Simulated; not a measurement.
# ZnS (F-43m) under uniaxial strain along [001], part 3 of 3

Aim: how do the optical modes of ZnS (F-43m) shift and split under this strain?

DFT PBE, scalar-relativistic, plane waves, PAW; PAW set soft_1.

So far, mean high-frequency dielectric constant: step 4 (zone-centre response at rest) 5.94; step 6 (strain 4 %) 5.97.

The database entry behind the starting cell differs from later determinations by our own check (about 0.1 % short), so it need not match the best structure at ambient conditions.

**8. Modes of this member: uniaxial strain of -4 % along [001]**

The zone-centre modes follow for uniaxial strain of -4 % along [001], with the response to a field.

input.yaml

```yaml
crystal:
  lattice:
    - [0.0, 2.7630904627, 2.612957621]
    - [2.7630904627, 0.0, 2.612957621]
    - [2.7630904627, 2.7630904627, 0.0]
  atoms:
    - { symbol: S, position: [0.0, 0.0, 0.0] }
    - { symbol: Zn, position: [0.75, 0.75, 0.75] }
kpoints:
  mp_grid: { grid: [12, 12, 12] }
hamiltonian:
  xc: pbe
  pseudopotentials: { kind: paw, paw: { folder: soft_1 } }
scf:
  occupations: { method: fixed }
output:
  eigenvalues: true
phonons:
  method: dfpt
  dielectric: true
  rigid_motions: translations
```

The run is started by

```bash
$ dft run input.yaml --threads 4 --pin off --max-ram 10240MiB --backend cpu --events-out ev --progress --plain --runs-dir out
```

Numbers of over 12 decimals in the logs are rounded to 6 here.

Output:

```text
[...]
Crystal: 2 atoms, lattice volume = 39.898 Å³
Basis set: ecut = 420 eV, 789 PW (Γ), exchange–correlation on 54×54×54 points (8 copies of the dense FFT grid, shifted against one another)
Bands: 13, of which v1, the nominal top of the filled ones, is band 9 counted from 1 (8 counted from 0)
Symmetry: 8 space group operations
k-points: 868 of 1728 (irreducible under 1 space group operation, time reversal used)
[...]
optical modes at Γ + LO–TO along q̂ = [1.0000, 0.0000, 0.0000]:
      ω (cm⁻¹)  modes    IR ((D/Å)²/amu)
[...]
optical modes at Γ + LO–TO along q̂ = [0.0000, 1.0000, 0.0000]:
      ω (cm⁻¹)  modes    IR ((D/Å)²/amu)
[...]
265.98      1             4.5407
        333.23      1             4.5407
  optical modes at Γ + LO–TO along q̂ = [0.0000, 0.0000, 1.0000]:
      ω (cm⁻¹)  modes    IR ((D/Å)²/amu)
        265.98      2             9.0814
        322.10      1             3.9215
[key lines of the parts left out:]
SCF converged after 9 iterations
Free energy (F): -4222.725294 eV
Fermi energy:    5.737909 eV
```

Elapsed: 2.1 min, on 4 threads of Intel Xeon Platinum 8259CL at 2.50GHz (Skylake/Cascade Lake), shared host; peak memory 1.9 GiB; 7.6 min of CPU time.

This step gave:

```yaml
sum_rule_residual_before_enforcement: 2.64e-4 eV/Å²
miss_of_the_charge_sum_rule: 4.94e-4 e
estimated_error_of_the_dielectric_tensor: 0.01542
estimated_error_of_the_born_charges: 0.01280 e
highest_optical_mode_at_the_zone_centre_no_lo_to_term: 266.0 cm⁻¹
lowest_optical_zone_centre_mode: 260.1 cm⁻¹
mean_high_frequency_dielectric_constant: 5.951
largest_born_charge_third_of_the_trace: -2.009 e
mean_static_dielectric_constant: 9.272
top_of_the_zone_centre_spectrum_with_the_field: 333.2 cm⁻¹
```

Without the LO-TO term. Patterns of degenerate modes are one choice out of their space. Modes at Γ, with each element's share of the kinetic energy:

```csv
mode,frequency (cm⁻¹),symmetry,S %,Zn %
1,0.0,acoustic,33,67
2,0.0,acoustic,33,67
3,0.0,acoustic,33,67
4,260.1,B2,67,33
5,266.0,E,67,33
6,266.0,E,67,33
```

Transverse modes. Lines of the infrared spectrum (strongest = 100):

```csv
position (cm⁻¹),label,relative intensity
260,B2,43
266,E,100
```

Without the LO-TO term the lowest optical mode is real, 260 cm⁻¹, and the highest lies at 266.0 cm⁻¹.

**9. The series together**

The members are set side by side, also those not shown above.

Stress is positive in compression; energies are extrapolated to zero smearing, and E0 is that at rest; the axis is the direction of the strain; the edges not held and the atoms are relaxed in each cell. State of the crystal along the series:

```csv
strain (%),stress along the axis (GPa),free strain along [100] (%),free strain along [010] (%),E - E0 (meV/atom),gap on mesh (eV),ε∞ along the axis,"ε∞ across the axis, mean",ε0 along the axis,"ε0 across the axis, mean","largest Born charge in size, a third of the trace (e)","top mode with the field, highest of q along x, y and z (cm⁻¹)"
-4,2.053,1.516,1.516,5.431,1.932,5.808,6.023,8.906,9.454,2.009,333.2
-3,1.577,1.126,1.126,3.089,1.952,5.835,5.997,9.002,9.413,2.01,331.7
-2,1.077,0.743,0.743,1.389,1.971,5.866,5.973,9.107,9.381,2.012,330
-1,0.5517,0.3668,0.3668,0.3549,1.991,5.899,5.953,9.222,9.359,2.014,328.3
0,6.35e-5,0,0,0,2.011,5.936,5.936,9.347,9.347,2.018,326.4
1,-0.5706,-0.3634,-0.3634,0.3564,1.983,5.975,5.922,9.483,9.344,2.021,327.2
2,-1.166,-0.7175,-0.7175,1.436,1.953,6.017,5.911,9.633,9.35,2.026,327.9
3,-1.782,-1.064,-1.064,3.261,1.92,6.062,5.903,9.794,9.365,2.032,328.3
4,-2.42,-1.402,-1.402,5.84,1.886,6.111,5.898,9.967,9.389,2.038,328.6
```

Without the LO-TO term; optical modes are counted from below at rest and tracked from member to member by their patterns, and modes that stay within 0.3 cm⁻¹ of each other stand once; labels, where given, are those at rest; the edges not held and the atoms are relaxed in each cell. Optical modes along the series:

```csv
strain (%),"optical mode 1 T2, doublet (cm⁻¹)","optical mode 2 T2, singlet (cm⁻¹)"
-4,266,260.1
-3,264.7,260.4
-2,263.4,260.5
-1,261.8,260.4
0,260.1,260.1
1,258.4,259.7
2,256.5,259.1
3,254.4,258.3
4,252.3,257.3
```

Value and slope at zero strain of a cubic (a lower polynomial where under five rows exist) through the rows within 2 % of rest. Slopes at rest:

```csv
mode,frequency (cm⁻¹),shift per percent of strain (cm⁻¹),shift per GPa of compressive stress (cm⁻¹)
"optical mode 1 T2, doublet",260.1,-1.73,3.07
"optical mode 2 T2, singlet",260.2,-0.34,0.6
```

**10. Summary of results**

```yaml
members: 9
highest_optical_mode_at_the_zone_centre_no_lo_to_term_at_rest: 260.1 cm⁻¹
young_s_modulus_along_001: 56.1 GPa
optical_mode_1_t2_doublet_shift_per_percent: -1.73 cm⁻¹
optical_mode_2_t2_singlet_shift_per_percent: -0.34 cm⁻¹
```

The stress changes by 0.56 GPa for each percent, a Young’s modulus of 56 GPa along [001]. For each percent the free edge responds with -0.37 %. The strain lowers the symmetry: the level at 260.1 cm⁻¹ splits, into 266.0 and 260.1 cm⁻¹ at -4 %. Within 2 % of rest optical mode 2 T2, singlet bends away from a straight line, so a single slope holds only near rest. The fastest shift in the table of slopes is -1.7 cm⁻¹ for each percent (optical mode 1 T2, doublet), or 3.1 cm⁻¹ for each GPa of compressive stress. For small strain, the measured shift of a line that Raman or infrared light can see, divided by its slope, estimates the stress, if the state of stress is of this kind. For infrared-active modes these slopes hold for the transverse lines; longitudinal ones carry the field and shift otherwise. These are harmonic frequencies at zero temperature: anharmonic shifts, linewidths and thermal expansion are left out. Only the zone centre was solved, so an instability at another wavevector cannot show here.

[Logs are printed without paths, hosts, clocks, repeated set-up lines and the standing remarks that a program may print on its own settings, such as how far it seeks lower states.]

[Hosts, paths, dates, database ids (printed as entryN), source tags and the programs' standing remarks are cut or masked in the printed files.]
